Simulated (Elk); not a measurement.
# How BeSe absorbs and reflects light, part 2 of 2

Wanted: where BeSe starts to absorb, how strongly, and its refractive index. The cell comes from an older database entry, whose edges can differ from later determinations, mostly by under a per cent.

Elk 11.2.3 (patched build); DFT, PBE, all-electron APW+lo, Dirac cores, scalar-relativistic bands, independent-particle optical response without local fields.

So far. Step 2 (Ground state): There is a gap, 2.54 eV on this mesh (points off the mesh can give less), so no carriers' term is needed.

The database entry behind the starting cell differs from later determinations by our own check (about 1.3 % short), so it need not match the best structure at ambient conditions.

## 3. Independent particles (continued)

Table of Re ε, E ∥ x by photon energy:

```
photon energy (eV)  Re ε, E ∥ x
               0.0         6.49
               0.5         6.52
               1.0         6.62
               1.5         6.79
               2.0         7.04
               2.5         7.40
               3.0         7.93
               3.5         8.70
               4.0         9.92
               4.5         12.2
               5.0         15.3
               5.5         15.5
               6.0         11.8
               6.5        0.168
               7.0        -1.71
               7.5        -4.26
               8.0        -5.10
               8.5        -3.18
               9.0        -3.56
               9.5        -4.41
              10.0        -3.18
              10.5        -1.84
              11.0        -1.97
              11.5        -1.72
              12.0        -1.90
              12.5        -1.20
              13.0        -1.31
              13.5        -1.22
              14.0       -0.922
              14.5       -0.779
              15.0       -0.920
              15.5       -0.553
              16.0       -0.459
              16.5       -0.398
              17.0       -0.364
              17.5       -0.251
              18.0       -0.183
              18.5      -0.0876
              19.0      -0.0599
              19.5       -0.116
              20.0      -0.0266
              20.5       0.0596
              21.0       0.0498
              21.5        0.120
```

The refractive index n and extinction k by photon energy:

```
photon energy (eV)      n        k
                 0   2.55        0
                 1   2.57  0.00751
                 2   2.65   0.0172
                 3   2.82   0.0337
                 4   3.15   0.0762
                 5   3.95    0.583
                 6   4.13     2.29
                 7   2.69     2.99
                 8   1.30     2.61
                 9   1.22     2.25
                10  0.549     1.87
                11  0.816     1.62
                12  0.475     1.46
                13  0.538     1.26
                14  0.391     1.04
                15  0.375     1.03
                16  0.377    0.775
                17  0.329    0.687
                18  0.366    0.563
                19  0.437    0.501
                20  0.362    0.397
                21  0.361    0.284
```

The reflectivity at normal incidence, E ∥ x has structure finer than the step of the table below, so its rows give means over 1 eV, whole bins alone (the curve runs from 0 to 21.9 eV). Peaks (eV: height): 7.3: 57.9, 9.8: 65.5, 11.9: 56.5, 13.5: 51.0, 15.2: 55.5, 17.0: 41.2, 19.6: 33.0.

Table of reflectivity at normal incidence, E ∥ x by photon energy; means over each step:

photon energy (eV), reflectivity at normal incidence, E ∥ x (%) and a bar from the least value:
```
        1       19.4 
        2       20.5 #
        3       22.7 ##
        4       27.1 ######
        5       36.3 ############
        6       47.2 ####################
        7       52.3 ########################
        8       53.1 ########################
        9       52.1 ########################
       10       60.8 ##############################
       11       44.7 ##################
       12       52.1 ########################
       13       46.8 ####################
       14       46.5 ####################
       15       47.3 ####################
       16       38.6 ##############
       17       37.0 #############
       18       33.1 ##########
       19       27.1 ######
       20       28.4 #######
       21       23.0 ###
```

The loss function −Im 1/ε at q → 0, E ∥ x has structure finer than the step of the table below, so its rows give means over 0.5 eV, whole bins alone (the curve runs from 0 to 21.9 eV). Peaks (eV: height): 20.30: 4.25, 21.01: 4.62.

Values under the direct gap are tails of Lorentzian lines. The loss function −Im 1/ε at q → 0, E ∥ x by energy loss; means over each step:

energy loss (eV), loss function −Im 1/ε at q → 0, E ∥ x and a bar:
```
      0.5       0.00 
      1.0       0.00 
      1.5       0.00 
      2.0       0.00 
      2.5       0.00 
      3.0       0.00 
      3.5       0.00 
      4.0       0.00 
      4.5       0.01 
      5.0       0.02 
      5.5       0.03 
      6.0       0.04 
      6.5       0.06 
      7.0       0.06 
      7.5       0.08 #
      8.0       0.10 #
      8.5       0.13 #
      9.0       0.12 #
      9.5       0.11 #
     10.0       0.14 #
     10.5       0.26 ##
     11.0       0.26 ##
     11.5       0.26 ##
     12.0       0.25 ##
     12.5       0.38 ###
     13.0       0.38 ###
     13.5       0.41 ###
     14.0       0.54 ####
     14.5       0.63 ####
     15.0       0.56 ####
     15.5       0.90 ######
     16.0       1.12 ########
     16.5       1.18 ########
     17.0       1.39 ##########
     17.5       1.65 ###########
     18.0       2.02 ##############
     18.5       2.44 #################
     19.0       2.25 ###############
     19.5       2.73 ###################
     20.0       3.58 #########################
     20.5       3.78 ##########################
     21.0       4.36 ##############################
     21.5       3.96 ###########################
```

From ε follow the optical constants at some laser and lamp lines:

```
wavelength (nm)     n      k  R (%)     1/α
           1550  2.56  0.006   19.3   21 µm
           1064  2.58  0.009   19.5  9.5 µm
            633  2.65  0.017   20.4  3.0 µm
            532  2.70  0.022   21.1  2.0 µm
            365  2.92  0.045   24.0  647 nm
            308  3.16  0.078   27.0  313 nm
            193  2.98  2.966   51.6  5.2 nm
```

Below the direct gap, k and the depth come from the tails of the Lorentzian lines, not from transitions.

Rows near the edge hang on the gap, which this functional as a rule makes too small, and phonon-assisted absorption is left out.

## 4. What came out

```yaml
electronic_dielectric_constant_eps_infinity_mean_over_x_y_and_z_by_symmetry_where_fewer_were_run_independent_particles: 6.49
main_peak_of_im_epsilon_first_axis: 6.26 eV
```

At this level (PBE, independent particles) BeSe has ε∞ = 6.49 and n = 2.56 at 1550 nm, and Im ε peaks at 6.3 eV. On the mesh the gap is 2.54 eV and the least direct gap 4.70 eV, so on this mesh the band edges lie at different points. Distinct maxima of Im ε, read by a parabola through the highest points, lie at 6.26 eV (21), 6.97 eV (16) and 10.93 eV (2.7). Excitons and phonon-assisted transitions are missing, and so are local fields; PBE gaps are as a rule too small, which pulls the onset down and ε∞ up. The sum runs over mesh points, so small or evenly spaced maxima can still be ripples of the mesh.

What the underlying runs cost (Elk, PBE, LAPW, BeSe, 2 atoms, k-mesh 12×12×12), all on 4 threads of Arm Neoverse V1, shared host:

| run | wall time |
| --- | --- |
| SCF | 21 s |
| independent-particle spectrum | 2.2 s |

Each time is that of one step. Some steps read the files of earlier runs, which need not all be listed here.

[Machine, clock and banner lines and Python warnings are left out of the logs.]

[Logs are printed without paths, hosts, clocks, repeated set-up lines and the standing remarks that a program may print on its own settings, such as how far it seeks lower states.]

[Hosts, paths, dates, database ids (printed as entryN), source tags and the programs' standing remarks are cut or masked in the printed files.]
